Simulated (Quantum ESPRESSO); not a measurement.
# Wannier-interpolated electron–phonon scattering in ZrN (Fm-3m), part 2 of 2

Wanted: λ, Tc and ρ(T) of ZrN (Fm-3m) from Quantum ESPRESSO and EPW.

Quantum ESPRESSO 7.5; DFT PBE, scalar-relativistic, plane waves, PseudoDojo 0.4.1 norm-conserving pseudopotentials.

So far, coupling constant λ: step 8 (coupling and Tc: fine k 16×16×16, q 8×8×8, width 0.15 eV …) 0.688. Also resistivity at 300 K (μΩ cm): step 9 (resistivity: fine k 20×20×20, q 10×10×10, adaptive width …) 11.3; step 10 (fine q mesh 8×8×8, fine mesh 8×8×8) 13.8.

## 11. Coupling and Tc: fine k 26×26×26, q 13×13×13, width 0.1 eV, window 0.41 eV

The sum is repeated with other meshes, delta width and window to test it.

a2f-2.in

```
--
&inputepw
   prefix = 'x'
   outdir = './tmp'
   dvscf_dir = './save'
   elph = .true.
   etf_mem = 1
   nbndsub = 9
   bands_skipped = 'exclude_bands = 1-5'
   use_ws = .true.
   vme = 'wannier'
   asr_typ = 'crystal'
   nk1 = 9
   nk2 = 9
   nk3 = 9
   nq1 = 3
   nq2 = 3
   nq3 = 3
   amass(1) = 91.224
   amass(2) = 14.007
   epwwrite = .false.
   epwread = .true.
   wannierize = .false.
   nkf1 = 26
   nkf2 = 26
   nkf3 = 26
   nqf1 = 13
   nqf2 = 13
   nqf3 = 13
   mp_mesh_k = .true.
   ephwrite = .true.
   eliashberg = .true.
   liso = .true.
   limag = .true.
   tc_linear = .true.
   tc_linear_solver = 'lapack'
   fsthick = 0.41
   degaussw = 0.1
   degaussq = 0.5
   nqstep = 500
   muc = 0.13
   wscut = 0.3
   nsiter = 500
   nstemp = 7
   temps = 0.5 1.0 2.0 4.0 8.0 16.0 32.0
/
```

The run is started by

```sh
$ OMP_NUM_THREADS=1 mpirun -n 8 epw.x -nk 8 -in a2f-2.in > a2f-2.out
```

Run time: 6 min. Hardware: 8 MPI ranks of Arm Neoverse V2, shared host; 48 min of CPU time.

Numbers from this step:

```
coupling constant λ                  : 0.7431
log mean phonon energy ħω_log        : 31.88 meV
density of states at the Fermi level : 0.2981 states/eV a spin and cell
Fermi level on the fine mesh         : 17.68 eV
```

The a2F has structure finer than the step of the table below, so its rows give means over 2 meV, whole bins alone (the curve runs from 0.137 to 68.0 meV). Peaks (meV: height): 19.8: 0.955, 24.2: 0.587, 58.2: 1.73.

A2F against phonon energy; means over each step:

```
phonon energy (meV)      a2F
                  4   4.8e-5
                  6   9.9e-4
                  8  0.00179
                 10  0.00503
                 12  0.00877
                 14   0.0192
                 16   0.0606
                 18    0.207
                 20    0.644
                 22    0.298
                 24    0.549
                 26    0.500
                 28    0.302
                 30   0.0316
                 32        0
                 34        0
                 36        0
                 38        0
                 40        0
                 42        0
                 44        0
                 46        0
                 48        0
                 50        0
                 52   1.0e-4
                 54    0.112
                 56    0.602
                 58     1.56
                 60     1.20
                 62    0.592
                 64  0.00155
                 66        0
```

Tc lies where the eigenvalue is 1; mu* = 0.13. Eigenvalue against temperature:

```
T (K)  largest eigenvalue of the linearised gap equation
  0.5                                              2.989
    1                                               2.57
    2                                              2.154
    4                                               1.74
    8                                              1.331
   16                                             0.9287
   32                                             0.5384
```

λ = 0.743 and ħω_log = 31.9 meV, against 0.688 and 31.4 with fine k 16×16×16, q 8×8×8, width 0.15 eV (+8 % in λ). The eigenvalue passes 1 near 14 K.

## 12. Coupling and Tc: fine k 26×26×26, q 13×13×13, width 0.05 eV, window 0.3 eV

The sum is repeated with other delta width and window to test it.

a2f-3.in, as its differences from a2f-2.in of step 11:

```diff
@@ -36,4 +36,4 @@
    tc_linear_solver = 'lapack'
-   fsthick = 0.41
-   degaussw = 0.1
+   fsthick = 0.3
+   degaussw = 0.05
    degaussq = 0.5
```

The run is started by

```sh
$ OMP_NUM_THREADS=1 mpirun -n 8 epw.x -nk 8 -in a2f-3.in > a2f-3.out
```

Elapsed: 6.5 min, on 8 MPI ranks; 52 min of CPU time.

Numbers from this step:

```
coupling constant λ                  : 0.7866
log mean phonon energy ħω_log        : 32.47 meV
density of states at the Fermi level : 0.3368 states/eV a spin and cell
```

The a2F has structure finer than the step of the table below, so its rows give means over 2 meV, whole bins alone (the curve runs from 0.137 to 68.0 meV). Peaks (meV: height): 19.8: 0.893, 23.7: 0.715, 57.6: 1.92.

The a2F by phonon energy; means over each step:

phonon energy (meV), a2F and a bar:
```
        4       0.00 
        6       0.00 
        8       0.00 
       10       0.00 
       12       0.00 
       14       0.01 
       16       0.05 #
       18       0.17 ###
       20       0.62 ###########
       22       0.33 ######
       24       0.65 ###########
       26       0.56 ##########
       28       0.36 ######
       30       0.05 #
       32       0.00 
       34       0.00 
       36       0.00 
       38       0.00 
       40       0.00 
       42       0.00 
       44       0.00 
       46       0.00 
       48       0.00 
       50       0.00 
       52       0.00 
       54       0.11 ##
       56       0.70 ############
       58       1.74 ##############################
       60       1.24 #####################
       62       0.56 ##########
       64       0.00 
       66       0.00
```

λ = 0.787 and ħω_log = 32.5 meV, against 0.743 and 31.9 with fine k 26×26×26, q 13×13×13, width 0.1 eV (+6 % in λ). The eigenvalue passes 1 near 17 K.

## 13. Summary of results

```yaml
wannier_functions_band_error: 9 functions; 6 meV r.m.s.
coupling_constant_lambda_fine_k_26x26x26_q_13x13x13_width_0p1_ev_window_0p41_ev: 0.743
omega_log: 31.9 meV
tc_at_mu_star_0p13_allen_dynes: 12 K
resistivity_at_300_k_20x20x20: 11.3 μΩ cm, unsound
```

**Reading.** Step 8: Distinct peaks of the a2F stand at 19.8, 24.2, 58.7 and 60.9 meV; the one at 58.7 meV is strongest. Step 12: The coupling constant from the curve is λ = 0.79; modes below 26.4 meV give half. Step 12: The most distinct maxima of the a2F lie at 19.8, 23.7 and 57.6 meV, the highest at 57.6 meV. On the finest meshes run, ZrN (Fm-3m) has λ = 0.74 and an unconverged phonon-limited resistivity of 11.3 μΩ cm at 300 K. The resistivity rests on one fine mesh, a coarse one, and its convergence is untested: it is no result for this metal. On the finest mesh the adaptive width still reaches 0.44 eV against a window of 0.32 eV; the window, which cuts off final states, was not widened. N(E_F) runs from 0.30 to 0.38 states/eV a spin over these sums; λ is quoted for fine k 26×26×26, q 13×13×13, width 0.1 eV, and it is not converged. The Eliashberg Tc is interpolated in log T between temperatures a factor of two apart, and its μ* acts up to a cut-off of 0.3 eV, so it weighs less than the same number in Allen and Dynes's formula. Over the sums on sound settings, λ spans 0.688 to 0.787, and the Allen–Dynes Tc 9.6 to 14 K. Between 150 and 500 K the resistivity rises by a factor of 2.95, against 3.33 for a straight line through the origin; phonon scattering should fall faster than that line on cooling, so the temperature dependence is not converged. The q mesh of ph.x (3×3×3), the k mesh and smearing of the ground state (9×9×9) and EPW's coarse k mesh (9×9×9) were not varied. Only scattering by harmonic phonons counts; impurities, grain boundaries and thermal expansion are left out, and μ* is typed.

[The logs of pw.x and epw.x are selected lines.]

[Logs are printed without paths, hosts, clocks, repeated set-up lines and the standing remarks that a program may print on its own settings, such as how far it seeks lower states.]

[Hosts, paths, dates, database ids (printed as entryN), source tags and the programs' standing remarks are cut or masked in the printed files.]
